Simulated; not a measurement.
# Bands by layer and vacuum level of monolayer Ti2PTe2

How far below the vacuum do the levels of monolayer Ti2PTe2 lie, and where along the normal do they sit?

Calculated with an electronic-structure code; DFT, r2SCAN, plane-wave PAW, default files, scalar-relativistic, in the first sound run; inputs show where later runs differ.

### Step 1. The starting structure

The structure is trigonal, space group R-3m (No. 166). Conventional cell: a = 3.650 Å, b = 3.650 Å, c = 29.833 Å, α = 90.00°, β = 90.00°, γ = 120.00°. Nearest to Te lie 3 Ti at 2.78 Å. Nearest to Ti lie 3 P at 2.49 Å and 3 Te at 2.78 Å. P has 6 Ti at 2.49 Å nearest. Farther neighbours and most contacts between anions are not listed.

As a file:

```cif
data_structure
_symmetry_space_group_name_H-M 'P 1'
_symmetry_Int_Tables_number 1
_cell_length_a 10.1653
_cell_length_b 10.1653
_cell_length_c 10.1653
_cell_angle_alpha 20.687
_cell_angle_beta 20.687
_cell_angle_gamma 20.687
_cell_volume 114.76
loop_
_atom_site_label
_atom_site_type_symbol
_atom_site_fract_x
_atom_site_fract_y
_atom_site_fract_z
_atom_site_occupancy
Te1 Te 0.77175 0.77175 0.77175 1
Te2 Te 0.22825 0.22825 0.22825 1
Ti3 Ti 0.37784 0.37784 0.37784 1
Ti4 Ti 0.62216 0.62216 0.62216 1
P5 P 0.00000 0.00000 0.00000 1
```

### Step 2. The crystal that the slab is cut from

The crystal itself, as given and without relaxation, is the reference for what the surface changes.

input.yaml

```yaml
crystal:
  lattice:
    - [1.8251794314, 1.053767836, 9.9444565052]
    - [-1.8251794314, 1.053767836, 9.9444565052]
    - [0.0, -2.107535672, 9.9444565052]
  atoms:
    - { symbol: Te, position: [0.77174725, 0.77174725, 0.77174725] }
    - { symbol: Te, position: [0.22825275, 0.22825275, 0.22825275] }
    - { symbol: Ti, position: [0.37783737, 0.37783737, 0.37783737] }
    - { symbol: Ti, position: [0.62216263, 0.62216263, 0.62216263] }
    - { symbol: P, position: [0.0, 0.0, 0.0] }
kpoints:
  mp_grid: { grid: [12, 12, 12] }
scf:
  occupations: { method: fermi_dirac, width: 0.05 }
  n_extra_bands: 12
hamiltonian:
  xc: r2scan
  pseudopotentials: { kind: paw }
output:
  forces: true
  stress: true
  efg: { contact_densities: true }
  dos:
    projected: true
    de: 0.05
    e_range: [-30, 12]
    nscf_kmesh: { grid: [18, 18, 18] }
```

Launch:

```
dft run input.yaml --threads 4 --pin off --max-ram 12288MiB --backend cpu --events-out ev --progress --plain --runs-dir out
```

Numbers of over 12 decimals in the logs are rounded to 6 here.

What it wrote:

```text
basis.fft_grid_basis auto: the FFT boxes are laid along the combinations [[1, 0, -1], [0, 1, -1], [0, 0, 1]] of the cell's own vectors, 3.650, 3.650 and 10.165 Å long. The dense box has 27×27×75 points. Along the cell's own vectors, as sized, it would have 75×75×75, 7.72 times as many. Of the 12 symmetry operations that the crystal satisfies within crystal.symmetry.tolerance (time reversal apart; of a slab, those tha [...]
scf.n_extra_bands = 12 over 31 filled bands (N_el = 61.0): the run solves 43 bands
Te: output.efg is read without spin–orbit coupling, which moves field gradients at and beside such atoms by some per cent and up to a factor of two; PAW files take it under magnetization.noncollinear and magnetization.spin_orbit
Engine: dft, aarch64-unknown-linux-gnu
Pseudopotentials: kind: paw
Pseudopotential: Te, paw, valence charge 16, recommended cutoff 500 eV (meta_gga), Te.paw
Pseudopotential: Ti, paw, valence charge 12, recommended cutoff 500 eV (meta_gga), Ti.paw
Pseudopotential: P, paw, valence charge 5, recommended cutoff 500 eV (meta_gga), P.paw
Functional definition: r2SCAN
  parameter k0 = 0.174
  parameter k1 = 0.065
  parameter a1 = 4.9479
  exchange = r2scan_x(k0 = k0, k1 = k1, a1 = a1)
  correlation = r2scan_c
Crystal: 5 atoms, lattice volume = 114.758 Å³
Basis set: ecut = 500 eV, 2929 PW (Γ), FFT grids on a1−a3, a2−a3, a3, exchange–correlation on 108×108×300 points (64 copies of the dense FFT grid, shifted against one another)
Bands: 43, of which v1, the nominal top of the filled ones, is band 31 counted from 1 (30 counted from 0)
Symmetry: 12 space group operations
Space group: R-3m (ITA 166), of the structure as read, at distance tolerance 4.9e-5 Å
k-points: 189 of 1728
Non-local potential: Te, projectors of the file, l = 0: 2, l = 1: 2, l = 2: 2, l = 3: 2
Non-local potential: Ti, projectors of the file, l = 0: 3, l = 1: 2, l = 2: 3, l = 3: 1
Non-local potential: P, projectors of the file, l = 0: 2, l = 1: 2, l = 2: 2
PAW form: soft (Blöchl's): semilocal exchange-correlation on the pseudo side does not see the compensation charge
PAW frozen core: Te, regenerated for the run's functional (the file was generated under x = pbe(κ = 0.804, μ = 0.219515), c = pbe(β = 0.066725))
PAW frozen core: Ti, regenerated for the run's functional (the file was generated under x = pbe(κ = 0.804, μ = 0.219515), c = pbe(β = 0.066725))
PAW frozen core: P, regenerated for the run's functional (the file was generated under x = pbe(κ = 0.804, μ = 0.219515), c = pbe(β = 0.066725))
PAW one-centre angular grid: Te, 590 points (default); XC on 160 Gauss nodes
PAW one-centre angular grid: Ti, 590 points (default); XC on 160 Gauss nodes
PAW one-centre angular grid: P, 302 points (default); XC on 160 Gauss nodes
Initial density: superposition of atomic densities (neutral atoms: chi_scale 0, normalization atom), corrected by the library's trained network
Initial wavefunctions: pseudopotential atomic-orbital guess
Functional: x = r2scan, c = r2scan; τ floored in thin density (d = 2e-4 eV/Å³)
SCF iter   1: F=—  HF=-19762.697872 eV  |F-HF|=—  |Δ(HF+E_count)|=         —  Δρ=1.61e-2  dr2=7.42e-1  dr2_τ=3.48e-2  ethr=1.77e-3  ⟨swp⟩=7.7  Hψ=37795  notcnv=0  defer=110
preconditioner: auto → LDOS  [metal: Δε(μ)=0.005 eV  Ē_g=8.231 eV  σ=0.050 eV  W_gap=0.03  n_scr=30 (ndim 8)  ℏωp=17.3 eV  f_vac=0.035  D(μ)=2.02/eV (n_scr^D=4)  β→1.0]
SCF iter   2: F=—  HF=-19762.836062 eV  |F-HF|=—  |Δ(HF+E_count)|=   1.38e-1  Δρ=1.84e-2  dr2=1.06e0  dr2_τ=3.64e-2  ethr=1.22e-3  ⟨swp⟩=3.5  Hψ=16400  notcnv=0  defer=568
SCF iter   3: F=—  HF=-19762.744846 eV  |F-HF|=—  |Δ(HF+E_count)|=   9.12e-2  Δρ=2.40e-3  dr2=6.08e-3  dr2_τ=1.37e-4  ethr=1.22e-3  ⟨swp⟩=2.0  Hψ=9494  notcnv=0  defer=568
SCF iter   4: F=—  HF=-19762.746296 eV  |F-HF|=—  |Δ(HF+E_count)|=   1.45e-3  Δρ=5.98e-4  dr2=1.62e-3  dr2_τ=2.54e-5  ethr=9.97e-6  ⟨swp⟩=3.2  Hψ=17999  notcnv=0  defer=566
SCF iter   5: F=—  HF=-19762.746110 eV  |F-HF|=—  |Δ(HF+E_count)|=   1.86e-4  Δρ=2.99e-4  dr2=2.34e-4  dr2_τ=3.16e-6  ethr=2.65e-6  ⟨swp⟩=2.9  Hψ=12853  notcnv=0  defer=566
SCF iter   6: F=—  HF=-19762.746082 eV  |F-HF|=—  |Δ(HF+E_count)|=   2.75e-5  Δρ=6.34e-5  dr2=1.11e-5  dr2_τ=1.54e-7  ethr=3.83e-7  ⟨swp⟩=2.3  Hψ=9456  notcnv=0  defer=566
SCF iter   7: F=—  HF=-19762.746084 eV  |F-HF|=—  |Δ(HF+E_count)|=   2.05e-6  Δρ=3.22e-5  dr2=3.20e-6  dr2_τ=3.73e-8  ethr=1.82e-8  ⟨swp⟩=2.0  Hψ=9841  notcnv=0  defer=566
SCF iter   8: F=—  HF=-19762.746084 eV  |F-HF|=—  |Δ(HF+E_count)|=   3.94e-8  Δρ=9.72e-6  dr2=3.22e-7  dr2_τ=1.06e-9  ethr=5.25e-9  ⟨swp⟩=1.6  Hψ=7757  notcnv=0  defer=566
SCF iter   9: F=-19762.746084 eV  HF=-19762.746084 eV  |F-HF|=1.65e-9  |Δ(HF+E_count)|=   2.47e-8  Δρ=1.74e-6  dr2=6.03e-9  dr2_τ=1.47e-10  ethr=1.64e-10  ⟨swp⟩=12.4  Hψ=35077  notcnv=0
SCF 1 converged in 9 iterations: F = -19762.746084 eV  dr2 = 6.03e-9
  greatest PAW one-centre occupation: 1.001 electrons in one spin orbital (limit 2), on the Ti atom at site 3 (counted from 0), in its partial waves of l = 1
NSCF: frozen V_eff on 580 k-points
SCF converged after 9 iterations
Free energy (F): -19762.746084 eV
Harris-Foulkes:  -19762.746084 eV  (|F-HF|=1.65e-9)
Internal energy: -19762.729191 eV  (E = F + TS)
E sigma→0 (E₀):  -19762.737638 eV
Entropy (-TS):   -0.016894 eV (-3.379 meV/atom)
Fermi energy:    10.337809 eV
--- Per-component energies (eV) ---
  E_band       = -895.027157
  E_kinetic    = 979.113624
  E_local      = -4872.924805  (includes V_loc(G=0)·N_el)
  E_nonlocal   = -572.326495
  E_hartree    = 2622.729057
  E_xc         = -477.590351
  E_vxc        = -557.833454  (∫ρ·V_xc dr)
  E_paw        = -12062.457048  (= ΣΔE_a)
  E_vpaw       = -1151.262748  (= ΣTr[D̂ρ^β])
  E_aug_tail   = 0.000105  (compensation charges beyond the density's cutoff)
  E_vtau       = 34.746973  (kinetic-family band-sum trace: ∫τ·v_τ [+ j·A + Jᵃ·Aᵃ] dr)
  E_ewald      = -5379.245232
  E_core_change = -0.028046  (= ΣΔE_core)
  E_smearing   = -0.016894  (= −TS)
  E_closure    = -0.000000  (closes the sum)
  Σ components = -19762.746084   (vs F -19762.746084, Δ=0.00e0)
--- Forces (eV/Å), atoms counted from 1 ---
  atom   1  Te    -0.00000000     0.00000000    -0.00178288
  atom   2  Te     0.00000000    -0.00000000     0.00178288
  atom   3  Ti     0.00000000    -0.00000000    -0.02218354
  atom   4  Ti    -0.00000000     0.00000000     0.02218354
  atom   5  P      0.00000000     0.00000000     0.00000000
  max |Σ_I F_I| component: 3.47e-18 eV/Å
--- Stress (GPa, compression-positive) ---
       -0.015332       0.000000      -0.000000
        0.000000      -0.015332       0.000000
       -0.000000       0.000000      -0.024536
  P = ⅓ Tr σ = -0.0184 GPa (-0.184 kbar)
--- PAW observables at the nuclei: V_zz in 10²¹ V/m², potentials from the cell's mean, atoms counted from 1 ---
  atom   1  Te V_zz =   -14.804932   η = 0.0000   by run symmetry: allowed
            electrostatic potential = -8649.102043 V   contact ρ = 1467828.648476 e/Å³
  atom   2  Te V_zz =   -14.804932   η = 0.0000   by run symmetry: allowed
            electrostatic potential = -8649.102043 V   contact ρ = 1467828.648476 e/Å³
  atom   3  Ti V_zz =    -1.513316   η = 0.0000   by run symmetry: allowed
            electrostatic potential = -2527.620518 V   contact ρ = 56719.136379 e/Å³
  atom   4  Ti V_zz =    -1.513316   η = 0.0000   by run symmetry: allowed
            electrostatic potential = -2527.620518 V   contact ρ = 56719.136379 e/Å³
  atom   5  P  V_zz =    -0.410531   η = 0.0000   by run symmetry: allowed
            electrostatic potential = -1497.358604 V   contact ρ = 15993.109264 e/Å³
--- Band table (eV; the first three rows and the last of 189) ---
  k-point 0: bands = [... 27 lower, 9.9477, 10.2395, 10.2395, 10.5415, 11.4158, 11.4158, 11.7257, 11.7257, ... 8 higher]
  k-point 1: bands = [... 27 lower, 9.8975, 10.1006, 10.1255, 10.4639, 11.3273, 11.3278, 11.6529, 11.8933, ... 8 higher]
  k-point 2: bands = [... 27 lower, 9.4303, 9.7507, 9.8722, 10.2416, 11.1801, 11.2864, 11.7021, 12.2089, ... 8 higher]
  k-point 188: bands = [... 27 lower, 9.4956, 10.2388, 10.2388, 10.8692, 11.3933, 11.3933, 11.6709, 11.6709, ... 8 higher]
```

Elapsed: 79 s, on 4 threads of Arm Neoverse V2, shared host; peak memory 1.9 GiB; 5.2 min of CPU time.

This step gave:

- free energy: -19762.7461 eV
- energy at zero smearing: -19762.7376 eV
- smearing term TS: 0.01689 eV
- Fermi energy: 10.34 eV
- symmetry operations: 12
- pressure: -0.01840 GPa
- zero of energy: Fermi level
- share of occupied states in no projected shell: 0.0127 of the occupied states in the window
- DOS at the Fermi level: 1.986 states/eV/cell

This run's widths, added to any smearing of the DOS itself: Gaussian 0.15 eV, Lorentzian 0.2 eV plus 0.03 an eV of depth. Intensity against binding energy, zero at the Fermi level; values in % of the maximum within 13 eV:

```
binding energy (eV)  21.2 eV  60 eV  1253.6 eV  1486.7 eV  8047.8 eV
               -1.0     2.28   2.26       1.42       1.37      0.878
               -0.5     4.58   4.82       2.46       2.35       1.46
                0.0     30.8   37.1       11.5       10.6       5.73
                0.5     59.0   63.8       28.1       26.6       15.8
                1.0     79.4   76.6       45.5       44.0       27.9
                1.5     86.0   68.9       62.2       61.2       40.7
                2.0     92.6   68.7       72.8       71.8       48.6
                2.5     82.6   62.7       63.8       62.7       41.6
                3.0     83.1   77.7       55.9       53.2       30.9
                3.5     69.3   64.9       48.2       45.8       26.2
                4.0     48.8   38.8       40.6       39.2       24.0
                4.5     60.3   45.0       57.5       55.5       34.2
                5.0     30.9   28.7       28.4       26.8       15.6
                5.5     19.2   19.6       17.5       16.3       9.13
                6.0     7.21   7.20       6.82       6.43       3.79
                6.5     2.63   2.54       2.82       2.71       1.84
                7.0     1.62   1.60       2.09       2.03       1.53
                7.5     1.18   1.24       1.93       1.89       1.56
                8.0    0.957   1.10       2.08       2.05       1.81
                8.5    0.850   1.11       2.55       2.53       2.36
                9.0    0.855   1.30       3.59       3.58       3.48
                9.5     1.05   1.89       6.02       6.03       6.06
               10.0     1.89   3.86       13.7       13.7       14.3
               10.5     6.80   14.3       54.2       54.7       58.8
               11.0     12.5   29.6       98.4       98.1       94.8
               11.5        -   15.5       60.4       60.2       57.4
               12.0        -   7.38       35.5       35.6       35.1
               12.5        -   4.00       20.4       20.4       19.8
               13.0        -   2.04       9.80       9.78       9.25
               13.5        -  0.989       4.09       4.08       3.90
               14.0        -  0.635       2.36       2.36       2.26
               14.5        -  0.464       1.60       1.60       1.53
```

Maxima picked by a test of local sharpness, so broad peaks and shoulders can be missing; peaks within 0.45 eV of a curve's cut are left out. Valence peaks, by row:

```
photon energy (eV)  binding energy (eV)  height (% of the maximum within 13 eV)  main shell  its share (%)
              21.2                  4.5                                   61.07       Te 5p          52.24
              21.2                  3.2                                     100       Ti 3d          57.09
              21.2                 2.05                                   93.24       Te 5p           53.4
              21.2                  1.3                                   88.57       Ti 3d          54.59
                60                10.95                                   29.86       Ti 3d           54.2
                60                 4.45                                   45.82       Ti 3d          68.89
                60                  3.2                                     100       Ti 3d          83.31
                60                 2.05                                   69.04       Ti 3d          87.79
                60                  1.2                                   77.96       Ti 3d          92.93
                60                 0.35                                   64.96       Ti 3d          96.22
              1254                10.95                                     100       Te 5s          65.31
              1254                  4.5                                   58.26       Te 5p          67.13
              1254                  3.2                                   63.64       Te 5p             64
              1254                  2.1                                   73.52       Te 5p          83.08
              1487                 10.9                                     100       Te 5s          69.28
              1487                  4.5                                   56.23       Te 5p          70.63
              1487                 3.95                                   39.39       Te 5p          75.68
              1487                  3.2                                    59.8       Te 5p          69.17
              1487                  2.1                                   72.51       Te 5p          85.54
              8048                10.85                                     100       Te 5s          87.24
              8048                  4.5                                   34.72       Te 5p           81.3
              8048                  3.2                                   32.65       Te 5p          90.06
              8048                  2.1                                   49.01       Te 5p          89.96
```

The spectra weight each projected shell by its atomic cross section (Dirac–Hartree–Slater) and angular factor, for linear light with the analyser at 54.7° from the polarisation. Broadening, on top of any smearing of the DOS itself: a Gaussian of 0.15 eV and a Lorentzian of 0.2 eV plus 0.03 times the binding energy (full widths), Fermi edge at 300 K. Curves are cut 10 eV under the photon energy, above any shell that the free atom's threshold puts out of reach, or at the lower edge of the window: 11.2 eV at 21.2 eV, 14.6 eV at 60 eV, 14.6 eV at 1253.6 eV, 14.6 eV at 1486.7 eV and 14.6 eV at 8047.8 eV. Dipole terms alone, which is rough above 3 keV; no background, satellites or final-state effects.

Share of each shell in the spectrum's area (%), by photon energy:

```
shell  21.2 eV  60 eV  1253.6 eV  1486.7 eV  8047.8 eV
Te 5s      0.3    2.6       26.9       28.2       45.8
Te 5p     41.2    4.9       46.7       48.5       45.2
Ti 4s      0.2    0.6        2.4        2.4        2.0
Ti 3d     52.6   81.4        6.7        5.0        0.2
 P 3s      0.2    3.0       10.5       10.2        6.0
 P 3p      5.4    7.5        6.7        5.6        0.7
```

Cross sections used, in Mb an electron:

```
shell  21.2 eV  60 eV  1253.6 eV  1486.7 eV  8047.8 eV
Te 5s    0.034  0.061     0.0011     8.4e-4     3.3e-5
Te 5p      1.4  0.050     8.5e-4     6.2e-4     1.4e-5
Ti 4s    0.081  0.043     3.2e-4     2.3e-4     4.7e-6
Ti 3d      2.5    1.2     1.7e-4     9.2e-5     7.8e-8
 P 3s    0.075   0.18     0.0011     7.5e-4     1.1e-5
 P 3p     0.40   0.17     2.7e-4     1.6e-4     4.8e-7
```

At the Fermi level the DOS is 1.99 states/eV a cell, and on the broadened curves Ti 3d holds 72 % of the total there.

(Part 1 of 4 ends here.)

[Logs are printed without paths, hosts, clocks, repeated set-up lines and the standing remarks that a program may print on its own settings, such as how far it seeks lower states.]

[Hosts, paths, dates, database ids (printed as entryN), source tags and the programs' standing remarks are cut or masked in the printed files.]

[Maps of the electrostatic potential energy from the program leave out the sawtooth potential of an applied field or a dipole correction, so their vacuum need not be flat; work functions include it.]
